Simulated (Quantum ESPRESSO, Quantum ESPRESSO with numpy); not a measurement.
# CaSe: Seebeck coefficient, 900 K against p-type doping, fitted and tested on a withheld row

The database entry behind the starting cell differs from later determinations by our own check (0.1 to 0.3 % short, probably kX units), so it need not match the best structure at ambient conditions.

System: CaSe, 1 Ca and 1 Se in the cell, space group Fm-3m. Cell as run: a = 4.180, b = 4.180, c = 4.180 Å, angles 60.0, 60.0, 60.0°, 2 atoms. From the study “Band extrema and thermoelectric coefficients of CaSe”.

Method: DFT PBE, scalar-relativistic, plane waves, PseudoDojo norm-conserving pseudopotentials, table sr-pbe-0.4.1-standard (Quantum ESPRESSO 7.5). Settings shared by all rows: cutoff 86 Ry. The valence top is 3-fold degenerate, so holes have several branches whose masses depend on direction. Spin–orbit coupling, left out here, would split a branch off, which lowers the hole density of states and the p-type Seebeck coefficient. Semilocal functionals usually give gaps that are too small, and light masses that are too light along with them. Spin–orbit coupling is left out, which can shift and split bands of the heavier elements.

Mean of the diagonal.

Computed values, one withheld:

```
p-type doping (cm⁻³)  Seebeck coefficient, 900 K (μV/K)
            1.000e17                              885.5
            1.000e18                              687.2
            3.000e18                                  ?
            1.000e19                              489.1
            3.000e19                              395.2
            1.000e20                              294.2
            3.000e20                              206.9
            1.000e21                              125.3
```

Q: What Seebeck coefficient, 900 K should the row at p-type doping = 3.000e18 cm⁻³ hold? Fit a suitable law to the other rows.

**Law.** For a non-degenerate semiconductor the Seebeck coefficient moves by (k/e) ln 10 = 198 μV/K for each decade of carriers, a straight line in log10 n. Only rows with |S| over 200 μV/K (a picked bound, near the onset of degeneracy) and past any maximum of |S| are used. In symbols, S = c0 + c1 log10 n, with Seebeck coefficient, 900 K in μV/K.

**Fit.** Least squares on 6 rows: the means are 18.9923 for log10 n and 493.017 for the value; the sums about the means are Sxx = 8.40871 and Sxy = -1647.22. So c1 = Sxy/Sxx = -195.895 and c0 = 493.017 − c1 × 18.9923 = 4213.51.

```
p-type doping (cm⁻³)  log10 n  computed     fit  computed − fit
            1.000e17       17     885.5  883.30            2.20
            1.000e18       18     687.2  687.40           -0.20
            1.000e19       19     489.1  491.51           -2.41
            3.000e19   19.477     395.2  398.06           -2.86
            1.000e20       20     294.2  295.61           -1.41
            3.000e20   20.477     206.9  202.17            4.73
```

The slope is -196 μV/K a decade, 99 % of the non-degenerate 198.

**Prediction.** At p-type doping = 3.000e18 cm⁻³, log10 n = 18.477, so the law predicts 593.96 μV/K. The computed value is 592.6 μV/K, 1.36 below the prediction (0.2 % of it). The row lies between fitted rows, so this is an interpolation. The miss is smaller than the rms residual of the fit, 2.69.

Measured cost of this study's runs, whether or not they are used above (Quantum ESPRESSO's pw.x, PBE, CaSe, 2 atoms, cutoff 86 Ry), all on 8 MPI ranks of Arm Neoverse N1, shared host:

| run | k-mesh | dense mesh | wall time |
| --- | --- | --- | --- |
| SCF | 6×6×6 | – | 6.2 s |
| SCF | 8×8×8 | – | 14 s |
| states at fixed density | 20×20×20 | 20×20×20 | 72 s |
| bands at fixed density | – | – | 30 s |

Each time is that of one step. Some steps read the files of earlier runs, which need not all be listed here.

[Launcher and loader lines and one remark on files are left out of these logs.]

[Logs are printed without paths, hosts, clocks, repeated set-up lines and the standing remarks that a program may print on its own settings, such as how far it seeks lower states.]

[Hosts, paths, dates, database ids (printed as entryN), source tags and the programs' standing remarks are cut or masked in the printed files.]
